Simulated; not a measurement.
# Bands by layer and vacuum level of bilayer VClO, part 2 of 4

How far below the vacuum do the levels of bilayer VClO lie, and where along the normal do they sit?

DFT, PBEsol+U, plane-wave PAW, default files, scalar-relativistic.

So far. Step 2 (The crystal that the slab is cut from): This run is spin-polarised, with a net moment of 4.00 μB a cell.

### 3. Relaxation

System of this step: VClO. The cell holds 12 atoms: 4 Cl, 4 V and 4 O. Cell: a = 3.300 Å, b = 3.780 Å, c = 28.097 Å, α = 90.0°, β = 90.0°, γ = 90.0°. It derives from VClO. How the cell was made: sheets cut from a layered crystal; 2 sheets. Regions: L1, 1 atom (1 Cl); L2, 1 atom (1 V); L3, 1 atom (1 O); mid, 2 atoms (2 Cl); rest, 7 atoms (3 O, 3 V and 1 Cl). Vacuum lies along c.

The cut or typed positions aren't at rest, and spectra shift with geometry, so the relaxation comes first. A dispersion term is on, which sets the spacing of the sheets.

Input file input.yaml:

```yaml
crystal:
  lattice:
    - [3.3, 0.0, 0.0]
    - [0.0, 3.78, 0.0]
    - [0.0, 0.0, 28.097378]
  atoms:
    - { symbol: Cl, position: [0.5, 0.5, 0.733071178] }
    - { symbol: V, position: [0.0, 0.5, 0.673079068], spin: 2.0 }
    - { symbol: O, position: [0.0, 0.0, 0.653654124] }
    - { symbol: O, position: [0.5, 0.5, 0.627866807] }
    - { symbol: V, position: [0.5, 0.0, 0.608441862], spin: 2.0 }
    - { symbol: Cl, position: [0.0, 0.0, 0.548449752] }
    - { symbol: Cl, position: [0.5, 0.5, 0.451550248] }
    - { symbol: V, position: [0.0, 0.5, 0.391558138], spin: 2.0 }
    - { symbol: O, position: [0.0, 0.0, 0.372133193] }
    - { symbol: O, position: [0.5, 0.5, 0.346345876] }
    - { symbol: V, position: [0.5, 0.0, 0.326920932], spin: 2.0 }
    - { symbol: Cl, position: [0.0, 0.0, 0.266928822] }
magnetization:
  spin_polarized: true
kpoints:
  mp_grid: { grid: [6, 6, 1] }
scf:
  occupations: { method: fermi_dirac, width: 0.02 }
  n_extra_bands: 11
hamiltonian:
  xc: pbesol
  pseudopotentials: { kind: paw }
  dispersion: d3bj
  hubbard:
    projectors: ortho-atomic
    sites: [{ species: V, l: d, u_eff: 3.25 }]
output:
  forces: true
  write_potential: true
  volumetric_format: []
relax:
  f_tol: 0.03
  max_steps: 45
  cell: { fix: [c, alpha, beta] }
```

On the command line:

```
$ dft run input.yaml --threads 4 --pin off --max-ram 14336MiB --backend cpu --events-out ev --progress --plain --runs-dir out
```

Numbers of over 12 decimals in the logs are rounded to 6 here.

The log of the run:

```text
[...]
Crystal: 12 atoms, lattice volume = 350.487 Å³
Basis set: ecut = 420 eV, 6923 PW (Γ), exchange–correlation on 48×54×384 points (8 copies of the dense FFT grid, shifted against one another)
Bands: 63, of which v1, the nominal top of the filled ones, is band 52 counted from 1 (51 counted from 0)
Symmetry: 8 space group operations
[...]
k-points: 16 of 36
[...]
Starting moments: Σ|m| = 8 μB on 4 of 12 sites
[...]
SCF iter   1: F=—  HF=-18035.787892 eV  |F-HF|=—  |Δ(HF+E_count)|=         —  Δρ=4.62e-2 (↑4.37e-2 ↓4.62e-2)  dr2=2.95e1  dr2_m=4.35e-1  M=8.000 μB ∫|m|=8.829 μB  β_m=1.00  ethr=3.10e-3  ⟨swp⟩=6.9  Hψ=8140  notcnv=0
[...]
SCF iter  24: F=-18033.211594 eV  HF=-18033.211595 eV  |F-HF|=4.74e-8  |Δ(HF+E_count)|=   6.63e-8  Δρ=3.77e-6 (↑3.77e-6 ↓1.73e-6)  dr2=8.88e-8  dr2_m=1.47e-8  M=8.000 μB ∫|m|=8.390 μB  ethr=6.79e-11  ⟨swp⟩=7.0  Hψ=13516  notcnv=0
SCF 1 converged in 24 iterations: F = -18033.211594 eV  dr2 = 8.88e-8
[...]
relax step   1: F+E_penalty+E_count = -18033.21159449 eV  Δ(F+E_penalty+E_count) = +0.000e0 eV  max|allowed force component| = 1.315e-1 eV/Å  Δτ_max = 0.0000 Å  P = -0.146 GPa  Ω = 350.487 Å³  fix = [c, alpha, beta]  reactions: c +0.259 GPa  (24 SCF iters, dr2 threshold 1.00e-7 eV, accepted)
Crystal: 12 atoms, lattice volume = 347.023 Å³
Basis set: ecut = 420 eV, 6875 PW (Γ), exchange–correlation on 48×54×384 points (8 copies of the dense FFT grid, shifted against one another)
[...]
SCF iter   9: F=-18033.233074 eV  HF=-18033.233074 eV  |F-HF|=4.59e-8  |Δ(HF+E_count)|=   7.10e-7  Δρ=4.68e-6 (↑4.68e-6 ↓4.13e-6)  dr2=2.50e-7  dr2_m=6.10e-9  M=8.000 μB ∫|m|=8.392 μB  ethr=1.04e-9  ⟨swp⟩=10.2  Hψ=14554  notcnv=0
SCF 2 converged in 9 iterations: F = -18033.233074 eV  dr2 = 2.50e-7
relax step   2: F+E_penalty+E_count = -18033.23307363 eV  Δ(F+E_penalty+E_count) = -2.148e-2 eV  max|allowed force component| = 1.186e-1 eV/Å  Δτ_max = 0.1728 Å  P = -0.096 GPa  Ω = 347.023 Å³  energy of the carried Pulay correction = +3.502e-3 eV  fix = [c, alpha, beta]  reactions: c -0.212 GPa  (9 SCF iters, dr2 threshold 1.08e-6 eV, accepted)
Crystal: 12 atoms, lattice volume = 347.818 Å³
Basis set: ecut = 420 eV, 6879 PW (Γ), exchange–correlation on 48×54×384 points (8 copies of the dense FFT grid, shifted against one another)
[...]
SCF iter   8: F=-18033.237534 eV  HF=-18033.237534 eV  |F-HF|=7.03e-8  |Δ(HF+E_count)|=   2.81e-9  Δρ=4.57e-6 (↑4.57e-6 ↓2.83e-6)  dr2=1.64e-7  dr2_m=1.17e-8  M=8.000 μB ∫|m|=8.394 μB  ethr=8.45e-10  ⟨swp⟩=7.9  Hψ=14690  notcnv=0
SCF 3 converged in 8 iterations: F = -18033.237534 eV  dr2 = 1.64e-7
[...]
relax step   3: F+E_penalty+E_count = -18033.23753398 eV  Δ(F+E_penalty+E_count) = -4.460e-3 eV  max|allowed force component| = 3.048e-2 eV/Å  Δτ_max = 0.0508 Å  P = -0.044 GPa  Ω = 347.818 Å³  energy of the carried Pulay correction = +2.695e-3 eV  fix = [c, alpha, beta]  reactions: c -0.007 GPa  (8 SCF iters, dr2 threshold 8.79e-7 eV, accepted)
[...]
relax step   4: F+E_penalty+E_count = -18033.23861028 eV  Δ(F+E_penalty+E_count) = -1.076e-3 eV  max|allowed force component| = 2.198e-2 eV/Å  Δτ_max = 0.0093 Å  P = -0.006 GPa  Ω = 347.653 Å³  energy of the carried Pulay correction = +2.862e-3 eV  fix = [c, alpha, beta]  reactions: c +0.028 GPa  (7 SCF iters, dr2 threshold 6.81e-8 eV, accepted)
[...]
relax step   5: F+E_penalty+E_count = -18033.23924061 eV  Δ(F+E_penalty+E_count) = -6.303e-4 eV  max|allowed force component| = 1.719e-2 eV/Å  Δτ_max = 0.0056 Å  P = -0.030 GPa  Ω = 347.392 Å³  energy of the carried Pulay correction = +3.127e-3 eV  fix = [c, alpha, beta]  reactions: c -0.009 GPa  (9 SCF iters, dr2 threshold 9.74e-9 eV, accepted)
[...]
relax step   6: F+E_penalty+E_count = -18033.23941754 eV  Δ(F+E_penalty+E_count) = -1.769e-4 eV  max|allowed force component| = 1.152e-3 eV/Å  Δτ_max = 0.0010 Å  P = +0.004 GPa  Ω = 347.267 Å³  energy of the carried Pulay correction = +3.254e-3 eV  fix = [c, alpha, beta]  reactions: c +0.006 GPa  (6 SCF iters, dr2 threshold 1.24e-8 eV, accepted)
[...]
SCF iter   1: F=—  HF=-18033.236472 eV  |F-HF|=—  |Δ(HF+E_count)|=         —  Δρ=2.20e-5 (↑2.17e-5 ↓2.20e-5)  dr2=9.93e-7  dr2_m=1.11e-8  M=8.000 μB ∫|m|=8.399 μB  β_m=0.30  ethr=1.46e-6  ⟨swp⟩=4.1  Hψ=14684  notcnv=0
eigensolver tolerance schedule: the retry pair's looser diagonalisation over-reported the residual by 1528.89 of it (diagonalisation noise at 2.58 of the residual, at the tolerance the schedule requests for it); recorded, not acted on — ethr = c·dr2/N_el stays at c = 1.0e-1
[...]
SCF iter   2: F=—  HF=-18033.236450 eV  |F-HF|=—  |Δ(HF+E_count)|=   2.23e-5  Δρ=1.44e-5 (↑1.43e-5 ↓1.44e-5)  dr2=3.75e-7  dr2_m=5.14e-9  M=8.000 μB ∫|m|=8.399 μB  β_m=0.45  ethr=9.55e-10  ⟨swp⟩=3.3  Hψ=4730  notcnv=0
[...]
SCF iter   6: F=-18033.236450 eV  HF=-18033.236450 eV  |F-HF|=4.00e-11  |Δ(HF+E_count)|=  1.56e-10  Δρ=9.76e-8 (↑9.76e-8 ↓4.75e-8)  dr2=4.33e-11  dr2_m=7.01e-12  M=8.000 μB ∫|m|=8.399 μB  ethr=1.00e-12  ⟨swp⟩=6.9  Hψ=9885  notcnv=0
SCF 7 converged in 6 iterations: F = -18033.236450 eV  dr2 = 4.33e-11
relax step   7: F+E_penalty+E_count = -18033.23645045 eV  Δ(F+E_penalty+E_count) = +2.967e-3 eV  max|allowed force component| = 1.282e-3 eV/Å  Δτ_max = 0.0000 Å  P = -0.012 GPa  Ω = 347.267 Å³  fix = [c, alpha, beta]  reactions: c -0.005 GPa  stress off target by 2.63e-2 GPa on what of the cell is left free  SCF on the basis re-selected at this cell (its energy is not comparable with the rows above)  (6 SCF iters)
basis re-selected at this cell: Δ(F+E_penalty+E_count) = +2.967e-3 eV, ΔP = -0.016 GPa vs the last step (what re-selecting the basis moved, of the pressure what is left beyond the Pulay correction that the steps carried, after the strain that the cell walked since its last selection, with what the two solves' SCF thresholds leave and, on support functions, any second-order correction that the steps lacked; it is no m [...]
[...]
Free energy (F): -18033.236450 eV
[...]
Internal energy: -18033.236450 eV  (E = F + TS)
E sigma→0 (E₀):  -18033.236450 eV
Fermi energy:    1.513134 eV
[...]
--- Forces (eV/Å), atoms counted from 1 ---
  atom   1  Cl     0.00000000     0.00000000     0.00061070
  atom   2  V      0.00000000     0.00000000    -0.00025855
  atom   3  O      0.00000000     0.00000000     0.00128245
  atom   4  O      0.00000000     0.00000000    -0.00083614
  atom   5  V      0.00000000     0.00000000    -0.00024331
  atom   6  Cl     0.00000000     0.00000000    -0.00062562
  atom   7  Cl     0.00000000     0.00000000     0.00062562
  atom   8  V      0.00000000     0.00000000     0.00024331
  atom   9  O      0.00000000     0.00000000     0.00083614
  atom  10  O      0.00000000     0.00000000    -0.00128245
  atom  11  V      0.00000000     0.00000000     0.00025855
  atom  12  Cl     0.00000000     0.00000000    -0.00061070
  max |Σ_I F_I| component: 1.08e-19 eV/Å
--- Stress (GPa, compression-positive) ---
       -0.003350       0.000000       0.000000
        0.000000      -0.026264       0.000000
        0.000000       0.000000      -0.004987
  P = ⅓ Tr σ = -0.0115 GPa (-0.115 kbar)
--- Band table (eV; the first three rows and the last of 32) ---
  k-point 0 ↑: bands = [... 48 lower, -0.8641, -0.8311, -0.8286, -0.7501, -0.4064, -0.4063, 0.1821, 0.1830, ... 7 higher]
  k-point 1 ↑: bands = [... 48 lower, -0.8666, -0.8313, -0.1963, -0.1862, -0.1810, -0.1583, 0.2257, 0.2398, ... 7 higher]
  k-point 2 ↑: bands = [... 48 lower, -0.8081, -0.7920, 0.0012, 0.0400, 0.2402, 0.2438, 0.4115, 0.4258, ... 7 higher]
  k-point 15 ↓: bands = [... 48 lower, 3.4353, 3.4353, 3.4459, 3.4459, 4.9561, 4.9561, 4.9695, 4.9695, ... 7 higher]
Occupation matrices written to <dir>
--- The result so far, ahead of a search for a lower minimum behind the relaxation; the run's own can be another ---
--- Relaxed structure (6 steps of the walk, 6 accepted, 1 SCFs on fresh bases) ---
  F+E_penalty+E_count = -18033.23645045 eV   max|allowed force component| = 1.282e-3 eV/Å   (the final SCF, on the basis selected at the relaxed cell)
  cell:  # Å, volume = 347.2673 Å³
    - [3.297604, 0, 0]
    - [0, 3.748000, 0]
    - [0, 0, 28.097378]
  atoms:
    - { symbol: Cl, position: [0.5, 0.5, 0.730335] }
    - { symbol: V, position: [0, 0.5, 0.669847] }
    - { symbol: O, position: [0, -1.8433339943106793e-18, 0.649187] }
    - { symbol: O, position: [0.5, 0.5, 0.624644] }
    - { symbol: V, position: [0.5, -1.834564207587973e-18, 0.603996] }
    - { symbol: Cl, position: [0, -1.9101620378774927e-18, 0.543820] }
    - { symbol: Cl, position: [0.5, 0.5, 0.456180] }
    - { symbol: V, position: [0, 0.5, 0.396004] }
    - { symbol: O, position: [0, 1.329616430792418e-18, 0.375356] }
    - { symbol: O, position: [0.5, 0.5, 0.350813] }
    - { symbol: V, position: [0.5, 1.3334660744621785e-18, 0.330153] }
    - { symbol: Cl, position: [0, 1.1290346724856497e-18, 0.269665] }
--- Search for a lower minimum behind the relaxation: the rows below count on from the relaxation's ---
SCF iter   1: F=—  HF=-18035.411983 eV  |F-HF|=—  |Δ(HF+E_count)|=         —  Δρ=4.70e-2 (↑4.70e-2 ↓4.46e-2)  dr2=2.95e1  dr2_m=6.23e-1  M=8.000 μB ∫|m|=8.747 μB  β_m=0.30  ethr=3.10e-3  ⟨swp⟩=7.1  Hψ=8229  notcnv=0
[...]
SCF iter  21: F=-18033.236450 eV  HF=-18033.236450 eV  |F-HF|=1.16e-9  |Δ(HF+E_count)|=  2.40e-10  Δρ=5.53e-7 (↑5.53e-7 ↓4.06e-7)  dr2=3.83e-10  dr2_m=6.08e-10  M=8.000 μB ∫|m|=8.399 μB  ethr=1.97e-11  ⟨swp⟩=1.0  Hψ=4897  notcnv=0
SCF 1 converged in 21 iterations: F = -18033.236450 eV  dr2 = 3.83e-10
Symmetry: 4 space group operations
k-points: 16 of 36 (time reversal used)
[...]
SCF iter   4: F=-18033.236450 eV  HF=-18033.236450 eV  |F-HF|=1.05e-8  |Δ(HF+E_count)|=   1.40e-7  Δρ=5.59e-7 (↑5.59e-7 ↓4.83e-7)  dr2=1.17e-8  dr2_m=8.36e-11  M=8.000 μB ∫|m|=8.399 μB  ethr=9.62e-11  ⟨swp⟩=1.0  Hψ=4160  notcnv=0
a single-point calculation of the run's input, under the relaxation's own `scf.mixing.negative_modes` where the relaxation goes by `scf.lower_state_search: light` itself or types `scf.max_iter`, was made at the relaxed geometry, from the atoms, in 29 SCF iterations in all. It converged +0.0 meV from the relaxation's final energy, with moments (-0.01, 1.53, -0.02, -0.02, 1.53, -0.01, -0.01, 1.53, -0.02, -0.02, 1.53, -0.01 Bohr magnetons, atom by atom), which does not count as lower, and the relaxation's result stands. No further magnetic order was relaxed to its end, and one can end lower (see `relax.adjacent_minimum`).
SCF converged after 6 iterations
Magnetization: 8.0000 μB (56.0000 up, 48.0000 down)
Absolute magnetization: 8.3984 μB (∫|ρ↑−ρ↓|, with the PAW one-centre terms)
[...]
Per-site moments (μB) at R_I (Å): [(-0.011908, 0.976762), (1.529560, 0.809264), (-0.018257, 0.809264), (-0.018581, 0.809223), (1.528867, 0.809223), (-0.012095, 0.974168), (-0.012095, 0.974168), (1.528867, 0.809223), (-0.018581, 0.809223), (-0.018257, 0.809264), (1.529560, 0.809264), (-0.011908, 0.976762)]
Free energy (F): -18033.236450 eV
[...]
Internal energy: -18033.236450 eV  (E = F + TS)
E sigma→0 (E₀):  -18033.236450 eV
Fermi energy:    1.513134 eV
[...]
--- Forces (eV/Å), atoms counted from 1 ---
  atom   1  Cl     0.00000000     0.00000000     0.00061070
  atom   2  V      0.00000000     0.00000000    -0.00025855
  atom   3  O      0.00000000     0.00000000     0.00128245
  atom   4  O      0.00000000     0.00000000    -0.00083614
  atom   5  V      0.00000000     0.00000000    -0.00024331
  atom   6  Cl     0.00000000     0.00000000    -0.00062562
  atom   7  Cl     0.00000000     0.00000000     0.00062562
  atom   8  V      0.00000000     0.00000000     0.00024331
  atom   9  O      0.00000000     0.00000000     0.00083614
  atom  10  O      0.00000000     0.00000000    -0.00128245
  atom  11  V      0.00000000     0.00000000     0.00025855
  atom  12  Cl     0.00000000     0.00000000    -0.00061070
  max |Σ_I F_I| component: 1.08e-19 eV/Å
--- Stress (GPa, compression-positive) ---
       -0.003350       0.000000       0.000000
        0.000000      -0.026264       0.000000
        0.000000       0.000000      -0.004987
  P = ⅓ Tr σ = -0.0115 GPa (-0.115 kbar)
--- Band table (eV; the first three rows and the last of 32) ---
  k-point 0 ↑: bands = [... 48 lower, -0.8641, -0.8311, -0.8286, -0.7501, -0.4064, -0.4063, 0.1821, 0.1830, ... 7 higher]
  k-point 1 ↑: bands = [... 48 lower, -0.8666, -0.8313, -0.1963, -0.1862, -0.1810, -0.1583, 0.2257, 0.2398, ... 7 higher]
  k-point 2 ↑: bands = [... 48 lower, -0.8081, -0.7920, 0.0012, 0.0400, 0.2402, 0.2438, 0.4115, 0.4258, ... 7 higher]
  k-point 15 ↓: bands = [... 48 lower, 3.4353, 3.4353, 3.4459, 3.4459, 4.9561, 4.9561, 4.9695, 4.9695, ... 7 higher]
--- Relaxed structure (6 steps of the walk, 6 accepted, 1 SCFs on fresh bases) ---
[...]
cell:  # Å, volume = 347.2673 Å³
    - [3.297604, 0, 0]
    - [0, 3.748000, 0]
    - [0, 0, 28.097378]
  atoms:
    - { symbol: Cl, position: [0.5, 0.5, 0.730335] }
    - { symbol: V, position: [0, 0.5, 0.669847] }
    - { symbol: O, position: [0, -1.8433339943106793e-18, 0.649187] }
    - { symbol: O, position: [0.5, 0.5, 0.624644] }
    - { symbol: V, position: [0.5, -1.834564207587973e-18, 0.603996] }
    - { symbol: Cl, position: [0, -1.9101620378774927e-18, 0.543820] }
    - { symbol: Cl, position: [0.5, 0.5, 0.456180] }
    - { symbol: V, position: [0, 0.5, 0.396004] }
    - { symbol: O, position: [0, 1.329616430792418e-18, 0.375356] }
    - { symbol: O, position: [0.5, 0.5, 0.350813] }
    - { symbol: V, position: [0.5, 1.3334660744621785e-18, 0.330153] }
    - { symbol: Cl, position: [0, 1.1290346724856497e-18, 0.269665] }
```

The job ended after 4.3 min (4 threads of Arm Neoverse V1, shared host; peak memory 2.5 GiB; 17 min of CPU time).

Step by step:

```csv
step,energy less that of the first step (eV),largest force component (eV/Å),pressure (GPa),volume (Å³)
1,0.0000,0.1315,-0.15,350.49
2,-0.0215,0.1186,-0.10,347.02
3,-0.0259,0.0305,-0.04,347.82
4,-0.0270,0.0220,-0.01,347.65
5,-0.0276,0.0172,-0.03,347.39
6,-0.0278,0.0012,0.00,347.27
7*,-0.0249,0.0013,-0.01,347.27
7*,-0.0249,0.0013,-0.01,347.27
```

Relaxation steps marked * repeat the geometry before them on a plane-wave basis chosen anew for their cell, so energy and pressure can jump there.

```csv
cell as run,before,after,change
a (Å),3.300,3.298,-0.1 %
b (Å),3.780,3.748,-0.8 %
```

The atoms that moved most (Å, along periodic axes as changes of fractional coordinates times the final cell, across vacuum about the mean position):

```csv
atom,dx,dy,dz,length
Cl7,0.000,0.000,0.130,0.130
Cl6,0.000,0.000,-0.130,0.130
O3,0.000,0.000,-0.126,0.126
O10,0.000,0.000,0.126,0.126
V5,0.000,0.000,-0.125,0.125
V8,0.000,0.000,0.125,0.125
V2,0.000,0.000,-0.091,0.091
V11,0.000,0.000,0.091,0.091
```

The relaxed structure:

```cif
data_structure
_symmetry_space_group_name_H-M 'P 1'
_symmetry_Int_Tables_number 1
_cell_length_a 3.2976
_cell_length_b 3.7480
_cell_length_c 28.0974
_cell_angle_alpha 90.000
_cell_angle_beta 90.000
_cell_angle_gamma 90.000
_cell_volume 347.27
loop_
_atom_site_label
_atom_site_type_symbol
_atom_site_fract_x
_atom_site_fract_y
_atom_site_fract_z
_atom_site_occupancy
Cl1 Cl 0.50000 0.50000 0.73033 1
V2 V 0.00000 0.50000 0.66985 1
O3 O 0.00000 0.00000 0.64919 1
O4 O 0.50000 0.50000 0.62464 1
V5 V 0.50000 0.00000 0.60400 1
Cl6 Cl 0.00000 0.00000 0.54382 1
Cl7 Cl 0.50000 0.50000 0.45618 1
V8 V 0.00000 0.50000 0.39600 1
O9 O 0.00000 0.00000 0.37536 1
O10 O 0.50000 0.50000 0.35081 1
V11 V 0.50000 0.00000 0.33015 1
Cl12 Cl 0.00000 0.00000 0.26967 1
```

A gap read on the k-mesh alone can miss the band edges.

This step gave:

```yaml
free_energy: -18033.2365 eV
fermi_energy: 1.513 eV
magnetization: 8.000 μB
absolute_magnetization: 8.398 μB
pressure: -0.01153 GPa
gap_on_the_k_mesh: 1.425 eV
ionisation_potential_upper_face: 6.524 eV
upper_vacuum_level_less_the_lowest_empty_level_kohn_sham_affinity: 5.099 eV
ionisation_potential_lower_face: 6.524 eV
```

The relaxation ends with a largest force component of 0.0013 eV/Å.

(Continued in part 3 of 4.)

[Logs are printed without paths, hosts, clocks, repeated set-up lines and the standing remarks that a program may print on its own settings, such as how far it seeks lower states.]

[Hosts, paths, dates, database ids (printed as entryN), source tags and the programs' standing remarks are cut or masked in the printed files.]

[Maps of the electrostatic potential energy from the program leave out the sawtooth potential of an applied field or a dipole correction, so their vacuum need not be flat; work functions include it.]
